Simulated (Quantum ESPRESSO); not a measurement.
Entries from a set of simulations; values are calculated unless marked as measured.

### MnSb: non-collinear starts

Symmetry: P6_3/mmc, No. 194, hexagonal system. Conventional cell: a = 4.150 Å, b = 4.150 Å, c = 5.780 Å, α = 90.00°, β = 90.00°, γ = 120.00°. Mn has 6 Sb at 2.80 Å and 2 Mn at 2.89 Å nearest. Nearest to Sb lie 6 Mn at 2.80 Å. Farther neighbours are not listed.

```
CELL_PARAMETERS angstrom
4.15000 0.00000 0.00000
-2.07500 3.59401 0.00000
0.00000 0.00000 5.78000
ATOMIC_POSITIONS crystal
Mn 0.00000 0.00000 0.00000
Mn 0.00000 0.00000 0.50000
Sb 0.33333 0.66667 0.25000
Sb 0.66667 0.33333 0.75000
```

| Quantity | Value |
| --- | --- |
| method | LDA; plane waves with GBRV 1.5 LDA potentials, no spin-orbit coupling (and 1 further level or step) |
| program | Quantum ESPRESSO 7.5 |
| settings of one run | GBRV 1.5 LDA, potential files Mn: mn_lda_v1.5.uspp.F.UPF, Sb: sb_lda_v1.4.uspp.F.UPF, cutoff 462.59 eV, 5×5×3 k-mesh, 78 bands, fermi-dirac occupations, smearing width 0.136 eV, SCF threshold 8.00e-9, starting moments 3.5 3.5 0 0 μB |
| cost | 4 runs, 22 min in all on 4 MPI ranks of Intel Xeon Platinum 8375C at 2.90GHz (Ice Lake), shared host (the runs of this entry) |
| notes | The database entry behind the starting cell differs from later determinations by our own check (a about 0.5 % long). Without spin–orbit coupling only the angles between moments matter. The cell holds only so many moments, so longer spirals cannot form in it. |
| lowest start | collinear parallel, random 2 and two sublattices 120 degrees apart |
| its final state | ferromagnetic |
| its moments | 3.29 μB |
| its net moment | 6.51 μB a cell |

No finished start ends non-collinear. The mesh is coarse, so differences of some ten meV can be noise where moments are itinerant.

[Logs and program files are shortened in this print: banners, set-up blocks, solver, clock and traceback lines can be left out without a mark of their own.]

[Logs are printed without paths, hosts, clocks, repeated set-up lines and the standing remarks that a program may print on its own settings, such as how far it seeks lower states.]

[Hosts, paths, dates, database ids (printed as entryN), source tags and the programs' standing remarks are cut or masked in the printed files.]

[Where a cell is said to come from a database of computed structures, the database is the Materials Project.]
